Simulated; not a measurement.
# Direct or indirect: WSeS sheet (P3m1)

```
CELL_PARAMETERS angstrom
3.25189 0.00000 0.00000
-1.62594 2.81622 0.00000
0.00000 0.00000 30.27682
ATOMIC_POSITIONS crystal
W 0.00000 0.00000 0.31390
Se 0.33333 0.66667 0.37048
S 0.33333 0.66667 0.26312
```

Method: PBE, independent particles, without spin-orbit coupling, line width 0.1 eV (Gaussian). The band structure gives a fundamental gap of 1.70 eV. The spectrum of vertical transitions near the edge:

```json
{"E (eV)": "1.20", "absorbance (%), E ∥ xy": "0.00"}
{"E (eV)": "1.32", "absorbance (%), E ∥ xy": "0.00"}
{"E (eV)": "1.44", "absorbance (%), E ∥ xy": "0.00"}
{"E (eV)": "1.56", "absorbance (%), E ∥ xy": "0.13"}
{"E (eV)": "1.68", "absorbance (%), E ∥ xy": "1.78"}
{"E (eV)": "1.80", "absorbance (%), E ∥ xy": "4.08"}
{"E (eV)": "1.92", "absorbance (%), E ∥ xy": "4.32"}
{"E (eV)": "2.04", "absorbance (%), E ∥ xy": "4.28"}
{"E (eV)": "2.16", "absorbance (%), E ∥ xy": "4.31"}
{"E (eV)": "2.28", "absorbance (%), E ∥ xy": "4.48"}
{"E (eV)": "2.40", "absorbance (%), E ∥ xy": "6.58"}
{"E (eV)": "2.52", "absorbance (%), E ∥ xy": "14.94"}
{"E (eV)": "2.64", "absorbance (%), E ∥ xy": "17.09"}
{"E (eV)": "2.76", "absorbance (%), E ∥ xy": "16.28"}
{"E (eV)": "2.88", "absorbance (%), E ∥ xy": "15.31"}
```

Q: Is the gap direct or indirect, and about where do vertical transitions set in?

A: Direct: the band path has its least direct gap at the fundamental one, 1.70 eV, and the curves rise from there. Lines are broadened by 0.1 eV, which spreads the edge.

Note: cells built here by substitution need not match a known phase.

Measured cost of the runs behind these results (PBE, WSeS, 3 atoms, k-mesh 9×9×1, cutoff 420 eV), all on 4 threads of Arm Neoverse V2, shared host:

| run | dense mesh | wall time |
| --- | --- | --- |
| cell relaxation | – | 11 s |
| SCF and bands | – | 7.5 s |
| SCF and optical response | 18×18×1 | 63 s |

[Logs are printed without paths, hosts, clocks, repeated set-up lines and the standing remarks that a program may print on its own settings, such as how far it seeks lower states.]
